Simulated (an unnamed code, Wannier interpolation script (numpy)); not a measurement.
**LiPb: Hall response under strain**

Aim: follow the Hall conductivities of LiPb as the cell is strained.

Method: LDA, plane waves, spinors with spin–orbit coupling; Wannier interpolation on the unnamed code's states.

The database entry behind the starting cell is an old determination (1941), so it need not match the best structure at ambient conditions.

### 1. The starting structure

It takes space group Pm-3m (No. 221, cubic). The conventional cell has a = 3.522 Å, b = 3.522 Å, c = 3.522 Å, α = 90.00°, β = 90.00°, γ = 90.00°. Li has 8 Pb at 3.05 Å nearest. Pb has 8 Li at 3.05 Å nearest. Farther neighbours are not listed.

The cell is taken from the Crystallography Open Database. 

### 2. Self-consistent run, the unnamed code

Without spin–orbit coupling the spin Hall conductivity of a non-magnetic crystal vanishes, so the run uses two-component states. It also sets the energy scale for the windows of the Wannier step. A path through the zone is solved too, as a test for the model.

input.yaml reads:

```yaml
crystal:
  lattice:
    - [3.522, 0.0, 0.0]
    - [0.0, 3.522, 0.0]
    - [0.0, 0.0, 3.522]
  atoms:
    - { symbol: Li, position: [0.5, 0.5, 0.5] }
    - { symbol: Pb, position: [0.0, 0.0, 0.0] }
kpoints:
  mp_grid: { grid: [6, 6, 6] }
  band_path:
    path:
      - [0.0, 0.0, 0.0]
      - [0.0, 0.5, 0.0]
      - [0.5, 0.5, 0.0]
      - [0.0, 0.0, 0.0]
      - [0.5, 0.5, 0.5]
      - [0.0, 0.5, 0.0]
    npoints: 15
scf:
  occupations: { method: fermi_dirac, width: 0.05 }
  n_extra_bands: 13
  max_iter: 120
hamiltonian:
  xc: lda
magnetization:
  noncollinear: true
  spin_orbit: true
output:
  write_bands: true
  eigenvalues: true
checkpoint:
  write: ck
```

The run is started by

```sh
> dft run input.yaml --threads 4 --pin off --max-ram 9216MiB --backend cpu --events-out ev --progress --plain --runs-dir out
```

Numbers of over 12 decimals in the logs are rounded to 6 here.

The log of the run:

```text
scf.n_extra_bands = 13 over 17 filled bands (N_el = 17.0): the run solves 30 bands
Engine: dft, x86_64-unknown-linux-gnu
Pseudopotentials: kind: paw_fr
Pseudopotential: Li, paw_fr, valence charge 3, recommended cutoff 420 eV (normal), Li.paw#standard-fr
Pseudopotential: Pb, paw_fr, valence charge 14, recommended cutoff 420 eV (normal), Pb.paw#standard-fr
Functional definition: SPW92
[...]
k-point 0: bands = [... 13 lower, -2.4217, 9.1103, 9.1103, 10.7983, 10.7983, 10.7983, 10.7983, 13.7033, ... 9 higher]
  k-point 1: bands = [... 13 lower, -2.1478, 7.8274, 7.8274, 10.2111, 10.2111, 11.1972, 11.1972, 13.9599, ... 9 higher]
  k-point 2: bands = [... 13 lower, -1.4210, 5.2475, 5.2475, 10.9941, 10.9941, 12.3144, 12.3144, 14.0580, ... 9 higher]
  k-point 19: bands = [... 13 lower, 2.4236, 6.2672, 6.2672, 8.0091, 8.0091, 8.0091, 8.0091, 10.5983, ... 9 higher]
[key lines of the parts left out:]
SCF converged after 7 iterations
Magnetization: |M| = 0.0000 μB,  M = (+0.0000, +0.0000, +0.0000) μB
Free energy (F): -11841.616672 eV
Fermi energy:    7.891770 eV
```

Elapsed: 3.9 s, on 4 threads of Intel Xeon Platinum 8488C (Sapphire Rapids), shared host; peak memory 0.49 GiB.

This step gave:

* Fermi energy: 7.892 eV

The run, held to time reversal, converged; its Fermi energy lies at 7.89 eV on this program's zero.

### 3. The Wannier set

The dense sums are done on a tight-binding model made from this coarse mesh. The frozen window covers the Fermi energy, where the model has to be best; the outer window reaches high to give the trial orbitals states to project on.

Trial orbitals: Li 2s, Li 2p, Pb 6s and Pb 6p (16 spinor functions). The windows are counted from the Fermi energy of the run before: outer to 31.8 eV above it, frozen to 3.0 eV.

input.yaml, the sections that differ from step 2:

```yaml
kpoints:
  mp_grid: { grid: [6, 6, 6] }
checkpoint:
  read: ck
output:
  wannier:
    kmesh: [4, 4, 4]
    projections:
      - { species: Li, l: s, shell: 2 }
      - { species: Li, l: p, shell: 2 }
      - { species: Pb, l: s, shell: 6 }
      - { species: Pb, l: p, shell: 6 }
    seedname: w
    disentanglement: { window: [-2.57, 39.73], frozen_window: [-2.57, 10.89] }
# crystal, scf, hamiltonian, magnetization: as in step 2
```

The log of the run:

```text
Li: the file doesn't list 2p, so it is added from the neutral free atom; the dataset's partial waves leave at most 2.1e-5 of an orbital's norm unspanned inside its sphere
[...]
Crystal: 2 atoms, lattice volume = 43.689 Å³
Basis set: ecut = 420 eV, 847 PW (Γ)
Bands: 30, of which v1, the nominal top of the filled ones, is band 17 counted from 1 (16 counted from 0)
[...]
k-point 0: bands = [... 13 lower, -2.4217, 9.1103, 9.1103, 10.7983, 10.7983, 10.7983, 10.7983, 13.7033, ... 9 higher]
  k-point 1: bands = [... 13 lower, -2.1478, 7.8274, 7.8274, 10.2111, 10.2111, 11.1972, 11.1972, 13.9599, ... 9 higher]
  k-point 2: bands = [... 13 lower, -1.4210, 5.2475, 5.2475, 10.9941, 10.9941, 12.3144, 12.3144, 14.0580, ... 9 higher]
  k-point 19: bands = [... 13 lower, 2.4236, 6.2672, 6.2672, 8.0091, 8.0091, 8.0091, 8.0091, 10.5983, ... 9 higher]
[key lines of the parts left out:]
SCF converged after 2 iterations
Magnetization: |M| = 0.0000 μB,  M = (+0.0000, +0.0000, +0.0000) μB
Free energy (F): -11841.616672 eV
Fermi energy:    7.891772 eV
```

The job ended after 8.7 s (4 threads; peak memory 0.68 GiB; 27 s of CPU time).

The run warns that some states missed the solver's threshold; the test on the path below shows whether that reached the model.

The run wrote the overlaps, projections and energies for the next step.

### 4. Berry-phase sums

The spin Berry curvature peaks sharply where spin–orbit coupling splits states near the Fermi energy, so the sum is repeated on finer meshes, and a temperature smooths the occupation step.

A script picks the subspace from the projections, lowers the spread by a short descent, and takes spin and orbital operators from the orthonormalised projections. Pairs of states closer than 0.02 eV are damped in the spin and orbital sums (the key broadening serves the optics alone). Meshes are rounded to multiples of the Wannier mesh, and the results are averaged over the point group, which imposes its zeros and equalities. The tops of the windows are set anew from the energies on the Wannier mesh. 

berry.in reads:

```
seed = w
model = projections
fermi_energy = 7.89177
temperature = 300
threads = 4
electrons = 5
meshes = 28 28 28  60 60 60  88 88 88
reduce_mesh = true
outer_window = -2.57 39.01
frozen_window = -2.57 10.89
subspace_iterations = 15
spread_steps = 150
start = atomic
broadening = 0.05
bands_file = bands.tsv
path = 0 0 0  0 0.5 0  0.5 0.5 0  0 0 0  0.5 0.5 0.5  0 0.5 0
check_window = 1.5
```

The run is started by

```sh
> python berry.py berry.in
```

The log of the run:

```text
Wannier interpolation of Berry-phase quantities

 bands 76, functions 16, k-points 64 (4 4 4), neighbours 6
 states in the outer window: 46 to 62; frozen: 4 to 14
 subspace: Omega_I = 18.7447 A^2 after 15 iterations; least singular value of the projections 1.64e-01; spread descent 16 steps; share on the trial orbitals 0.9732
 total spread 29.5259 A^2
   n      centre (A)                     spread (A^2)
   1    1.7610    1.7610    1.7610     2.1136
   2    1.7610    1.7610    1.7610     2.1136
   3    1.7610    1.7610    1.7610     1.6417
   4    1.7610    1.7610    1.7610     1.6417
   5    1.7610    1.7610    1.7610     1.6417
   6    1.7610    1.7610    1.7610     1.6417
[...]
sums are averaged over 96 operations of the point group (48 with time reversal)
 Fermi level of the model for 5 electrons at 300 K: 8.0200 eV (+128 meV from the typed one)

 bands on the path within 1.5 eV of the Fermi level: miss against the run's own, r.m.s. 133.3 meV, largest 380 meV (304 levels)
 model ready after 2 s

 anomalous Hall conductivity at the Fermi level (S/cm)
   mesh            T = 0: yz          zx          xy    |  T: yz          zx          xy       seconds   points summed
   28   28   28          0.0         0.0         0.0  |         0.0         0.0         0.0       2.9     21952
   60   60   60          0.0         0.0         0.0  |         0.0         0.0         0.0       1.2      7680
   88   88   88          0.0         0.0         0.0  |         0.0         0.0         0.0       3.2     23296
 mesh 28 28 28: spin Hall z:xy x:yz y:zx    -141.2    -141.2    -141.2; orbital     655.7     655.7     655.7; Nernst   0.000   0.000   0.000
 mesh 60 60 60: spin Hall z:xy x:yz y:zx    -180.7    -180.7    -180.7; orbital     588.2     588.2     588.2; Nernst   0.000   0.000   0.000
 mesh 88 88 88: spin Hall z:xy x:yz y:zx    -152.3    -152.3    -152.3; orbital     635.9     635.9     635.9; Nernst   0.000   0.000   0.000
 largest part removed by the averaging on the shifted mesh 28 28 28 (noise of model and mesh): ahc 0, shc 8, ohc 10

 at the Fermi level, T = 300 K: states below 4.999, density of states 0.685 /eV a cell
[...]
plasma energies xx yy zz (eV):    8.189    8.189    8.189
[...]
spin Hall conductivity ((hbar/e) S/cm); rows current, columns field
   x         0.0        0.0        0.0
             0.0        0.0     -152.3
             0.0      152.3        0.0
   y         0.0        0.0      152.3
             0.0        0.0        0.0
          -152.3        0.0        0.0
   z         0.0     -152.3        0.0
           152.3        0.0        0.0
             0.0        0.0        0.0
 orbital (atom-centred) Hall conductivity ((hbar/e) S/cm); rows current, columns field
   x         0.0        0.0        0.0
             0.0        0.0      635.9
             0.0     -635.9        0.0
   y         0.0        0.0     -635.9
             0.0        0.0        0.0
           635.9        0.0        0.0
   z         0.0      635.9        0.0
          -635.9        0.0        0.0
             0.0        0.0        0.0
[...]
done after 10 s
```

The job ended after 10 s (4 threads; peak memory 0.22 GiB).

The model misses the run's bands near the Fermi energy by more than 50 meV r.m.s. or 400 meV, so its sums are not taken as properties.

Numbers from this step:

```yaml
least_singular_value_of_the_projections: 0.1642
miss_along_the_path_near_the_fermi_energy_r_m_s: 0.1333 eV
miss_along_the_path_near_the_fermi_energy_largest: 0.3799 eV
```

### 5. SCF on spinors, the unnamed code

The cell is changed (axial strain +0.040, counted from the unstrained cell), and the chain is run anew.

The cell differs from the one that the last finished run ended in (a 3.522 → 3.454 Å, b 3.522 → 3.454 Å, c 3.522 → 3.663 Å).

input.yaml, the sections that differ from step 3:

```yaml
crystal:
  lattice:
    - [3.45360514, 0.0, 0.0]
    - [0.0, 3.45360514, 0.0]
    - [0.0, 0.0, 3.66288]
  atoms:
    - { symbol: Li, position: [0.5, 0.5, 0.5] }
    - { symbol: Pb, position: [0.0, 0.0, 0.0] }
kpoints:
  mp_grid: { grid: [6, 6, 6] }
  band_path:
    path:
      - [0.0, 0.0, 0.0]
      - [0.0, 0.5, 0.0]
      - [0.5, 0.5, 0.0]
      - [0.0, 0.0, 0.0]
      - [0.0, 0.0, 0.5]
      - [0.0, 0.5, 0.5]
    npoints: 15
output:
  write_bands: true
  eigenvalues: true
checkpoint:
  write: ck
# scf, hamiltonian, magnetization: as in step 3
```

The run is started by

```sh
> dft run input.yaml --threads 4 --pin off --max-ram 9216MiB --backend cpu --events-out ev --progress --plain --runs-dir out
```

The log of the run:

```text
[...]
Crystal: 2 atoms, lattice volume = 43.689 Å³
Basis set: ecut = 420 eV, 865 PW (Γ)
Bands: 30, of which v1, the nominal top of the filled ones, is band 17 counted from 1 (16 counted from 0)
Symmetry: 16 space group operations + 16 with time reversal
[...]
k-points: 40 of 216
Projection manifold: j_resolved (fully-relativistic pseudo-atomic orbitals)
[...]
k-point 0: bands = [... 13 lower, -2.4360, 8.8953, 8.8953, 10.6118, 10.6118, 11.2539, 11.2539, 13.2600, ... 9 higher]
  k-point 1: bands = [... 13 lower, -2.2031, 7.3333, 7.3333, 10.5280, 10.5280, 11.6166, 11.6166, 14.3456, ... 9 higher]
  k-point 2: bands = [... 13 lower, -1.6077, 5.0306, 5.0306, 11.2559, 11.2559, 12.6307, 12.6307, 14.4706, ... 9 higher]
  k-point 39: bands = [... 13 lower, 2.4459, 6.2454, 6.2454, 7.8687, 7.8687, 8.1962, 8.1962, 10.5750, ... 9 higher]
[key lines of the parts left out:]
SCF converged after 6 iterations
Magnetization: |M| = 0.0000 μB,  M = (+0.0000, +0.0000, +0.0000) μB
Free energy (F): -11841.619395 eV
Fermi energy:    7.980301 eV
```

Elapsed: 3.3 s, on 4 threads; peak memory 0.52 GiB; 12 s of CPU time.

This step gave:

```yaml
fermi_energy: 7.980 eV
```

The run, held to time reversal, converged; its Fermi energy lies at 7.98 eV on this program's zero.

### 6. Overlaps and projections

The Wannier step is made anew for this run.

Trial orbitals: Li 2s, Li 2p, Pb 6s and Pb 6p (16 spinor functions). The windows are counted from the Fermi energy of the run before: outer to 31.8 eV above it, frozen to 3.0 eV.

input.yaml, the sections that differ from step 5:

```yaml
kpoints:
  mp_grid: { grid: [6, 6, 6] }
checkpoint:
  read: ck
output:
  wannier:
    kmesh: [4, 4, 4]
    projections:
      - { species: Li, l: s, shell: 2 }
      - { species: Li, l: p, shell: 2 }
      - { species: Pb, l: s, shell: 6 }
      - { species: Pb, l: p, shell: 6 }
    seedname: w
    disentanglement: { window: [-2.59, 39.82], frozen_window: [-2.59, 10.98] }
# crystal, scf, hamiltonian, magnetization: as in step 5
```

The log of the run:

```text
[...]
Crystal: 2 atoms, lattice volume = 43.689 Å³
Basis set: ecut = 420 eV, 865 PW (Γ)
Bands: 30, of which v1, the nominal top of the filled ones, is band 17 counted from 1 (16 counted from 0)
Symmetry: 16 space group operations + 16 with time reversal
[...]
k-points: 40 of 216
Projection manifold: j_resolved (fully-relativistic pseudo-atomic orbitals)
[...]
k-point 0: bands = [... 13 lower, -2.4359, 8.8953, 8.8953, 10.6118, 10.6118, 11.2539, 11.2539, 13.2599, ... 9 higher]
  k-point 1: bands = [... 13 lower, -2.2030, 7.3333, 7.3333, 10.5280, 10.5280, 11.6166, 11.6166, 14.3456, ... 9 higher]
  k-point 2: bands = [... 13 lower, -1.6077, 5.0306, 5.0306, 11.2560, 11.2560, 12.6307, 12.6307, 14.4706, ... 9 higher]
  k-point 39: bands = [... 13 lower, 2.4459, 6.2454, 6.2454, 7.8687, 7.8687, 8.1962, 8.1962, 10.5750, ... 9 higher]
[key lines of the parts left out:]
SCF converged after 2 iterations
Magnetization: |M| = 0.0000 μB,  M = (+0.0000, +0.0000, +0.0000) μB
Free energy (F): -11841.619395 eV
Fermi energy:    7.980313 eV
```

Wall time 12 s (4 threads); peak memory 0.7 GiB.

The run warns that some states missed the solver's threshold; the test on the path below shows whether that reached the model.

The run wrote the overlaps, projections and energies for the next step.

### 7. Interpolation on dense meshes

The script again builds its own model from the overlaps and sums it.

berry.in reads:

```
seed = w
model = projections
fermi_energy = 7.98030
temperature = 300
threads = 4
electrons = 5
meshes = 28 28 28  60 60 60  88 88 88
reduce_mesh = true
outer_window = -2.59 39.53
frozen_window = -2.59 10.98
subspace_iterations = 15
spread_steps = 150
start = atomic
broadening = 0.1
bands_file = bands.tsv
path = 0 0 0  0 0.5 0  0.5 0.5 0  0 0 0  0 0 0.5  0 0.5 0.5
check_window = 1.5
```

The run is started by

```sh
> python berry.py berry.in
```

The log of the run:

```text
Wannier interpolation of Berry-phase quantities

 bands 76, functions 16, k-points 64 (4 4 4), neighbours 6
 states in the outer window: 48 to 62; frozen: 4 to 14
 subspace: Omega_I = 18.6834 A^2 after 15 iterations; least singular value of the projections 1.64e-01; spread descent 16 steps; share on the trial orbitals 0.9725
 total spread 29.4219 A^2
   n      centre (A)                     spread (A^2)
   1    1.7268    1.7268    1.8314     2.1147
   2    1.7268    1.7268    1.8314     2.1147
   3    1.7268    1.7268    1.8314     1.6593
   4    1.7268    1.7268    1.8314     1.6593
   5    1.7268    1.7268    1.8314     1.6071
   6    1.7268    1.7268    1.8314     1.6071
[...]
sums are averaged over 32 operations of the point group (16 with time reversal)
 Fermi level of the model for 5 electrons at 300 K: 8.0225 eV (+42 meV from the typed one)

 bands on the path within 1.5 eV of the Fermi level: miss against the run's own, r.m.s. 105.2 meV, largest 335 meV (154 levels)
 model ready after 3 s

 anomalous Hall conductivity at the Fermi level (S/cm)
   mesh            T = 0: yz          zx          xy    |  T: yz          zx          xy       seconds   points summed
   28   28   28          0.0         0.0         0.0  |         0.0         0.0         0.0       2.6     21952
   60   60   60          0.0         0.0         0.0  |         0.0         0.0         0.0       2.5     18432
   88   88   88          0.0         0.0         0.0  |         0.0         0.0         0.0       8.3     59904
 mesh 28 28 28: spin Hall z:xy x:yz y:zx    -179.4    -110.5    -139.8; orbital     574.5     729.6     587.4; Nernst   0.000   0.000   0.000
 mesh 60 60 60: spin Hall z:xy x:yz y:zx    -203.1    -102.3    -135.2; orbital     558.0     728.4     582.0; Nernst   0.000   0.000   0.000
 mesh 88 88 88: spin Hall z:xy x:yz y:zx    -200.2    -103.1    -136.1; orbital     561.2     729.2     582.9; Nernst   0.000   0.000   0.000
 largest part removed by the averaging on the shifted mesh 28 28 28 (noise of model and mesh): ahc 0, shc 10, ohc 5

 at the Fermi level, T = 300 K: states below 5.000, density of states 0.683 /eV a cell
[...]
plasma energies xx yy zz (eV):    8.212    8.212    8.121
[...]
spin Hall conductivity ((hbar/e) S/cm); rows current, columns field
   x         0.0        0.0        0.0
             0.0        0.0     -103.1
             0.0      136.1        0.0
   y         0.0        0.0      103.1
             0.0        0.0        0.0
          -136.1        0.0        0.0
   z         0.0     -200.2        0.0
           200.2        0.0        0.0
             0.0        0.0        0.0
 orbital (atom-centred) Hall conductivity ((hbar/e) S/cm); rows current, columns field
   x         0.0        0.0        0.0
             0.0        0.0      729.2
             0.0     -582.9        0.0
   y         0.0        0.0     -729.2
             0.0        0.0        0.0
           582.9        0.0        0.0
   z         0.0      561.2        0.0
          -561.2        0.0        0.0
             0.0        0.0        0.0
[...]
done after 17 s
```

Elapsed: 17 s, on 4 threads; peak memory 0.22 GiB.

The model misses the run's bands near the Fermi energy by more than 50 meV r.m.s. or 400 meV, so its sums are not taken as properties.

This step gave:

| Property | Result |
| --- | --- |
| least singular value of the projections | 0.1640 |
| miss along the path near the Fermi energy, r.m.s. | 0.1052 eV |
| miss along the path near the Fermi energy, largest | 0.3353 eV |

### 8. Self-consistent run, the unnamed code

The cell is changed (volume strain -0.060, counted from the unstrained cell), and the chain is run anew.

The cell differs from the one that the last finished run ended in (c 3.663 → 3.450 Å; other edges change by under 0.2 %).

input.yaml, the sections that differ from step 6:

```yaml
crystal:
  lattice:
    - [3.45010227, 0.0, 0.0]
    - [0.0, 3.45010227, 0.0]
    - [0.0, 0.0, 3.45010227]
  atoms:
    - { symbol: Li, position: [0.5, 0.5, 0.5] }
    - { symbol: Pb, position: [0.0, 0.0, 0.0] }
kpoints:
  mp_grid: { grid: [6, 6, 6] }
  band_path:
    path:
      - [0.0, 0.0, 0.0]
      - [0.0, 0.5, 0.0]
      - [0.5, 0.5, 0.0]
      - [0.0, 0.0, 0.0]
      - [0.5, 0.5, 0.5]
      - [0.0, 0.5, 0.0]
    npoints: 15
output:
  write_bands: true
  eigenvalues: true
checkpoint:
  write: ck
# scf, hamiltonian, magnetization: as in step 6
```

The run is started by

```sh
> dft run input.yaml --threads 4 --pin off --max-ram 9216MiB --backend cpu --events-out ev --progress --plain --runs-dir out
```

The log of the run:

```text
[...]
Crystal: 2 atoms, lattice volume = 41.067 Å³
Basis set: ecut = 420 eV, 799 PW (Γ)
Bands: 30, of which v1, the nominal top of the filled ones, is band 17 counted from 1 (16 counted from 0)
Symmetry: 48 space group operations + 48 with time reversal
[...]
k-points: 20 of 216
Projection manifold: j_resolved (fully-relativistic pseudo-atomic orbitals)
[...]
k-point 0: bands = [... 13 lower, -2.0062, 9.9168, 9.9168, 11.6196, 11.6196, 11.6196, 11.6196, 15.0388, ... 9 higher]
  k-point 1: bands = [... 13 lower, -1.7130, 8.5737, 8.5737, 11.0510, 11.0510, 12.0457, 12.0457, 15.1885, ... 9 higher]
  k-point 2: bands = [... 13 lower, -0.9221, 5.8477, 5.8477, 11.9175, 11.9175, 13.2422, 13.2422, 15.2304, ... 9 higher]
  k-point 19: bands = [... 13 lower, 3.3850, 6.9072, 6.9072, 8.7070, 8.7070, 8.7070, 8.7070, 11.3503, ... 9 higher]
[key lines of the parts left out:]
SCF converged after 6 iterations
Magnetization: |M| = 0.0000 μB,  M = (+0.0000, +0.0000, +0.0000) μB
Free energy (F): -11841.632199 eV
Fermi energy:    8.620044 eV
```

The job ended after 3.8 s (4 threads; peak memory 0.49 GiB; 9.8 s of CPU time).

This step gave:

| Quantity | Value |
| --- | --- |
| Fermi energy | 8.620 eV |

The run, held to time reversal, converged; its Fermi energy lies at 8.62 eV on this program's zero.

(Part 1 of 2 ends here.)

[Logs and program files are shortened in this print: banners, set-up blocks, solver, clock and traceback lines can be left out without a mark of their own.]

[Logs are printed without paths, hosts, clocks, repeated set-up lines and the standing remarks that a program may print on its own settings, such as how far it seeks lower states.]

[Hosts, paths, dates, database ids (printed as entryN), source tags and the programs' standing remarks are cut or masked in the printed files.]

[Where a cell is said to come from a database of computed structures, the database is the Materials Project.]

[Lattice constants of own cells that a recipe calls measured were typed without a cited source.]
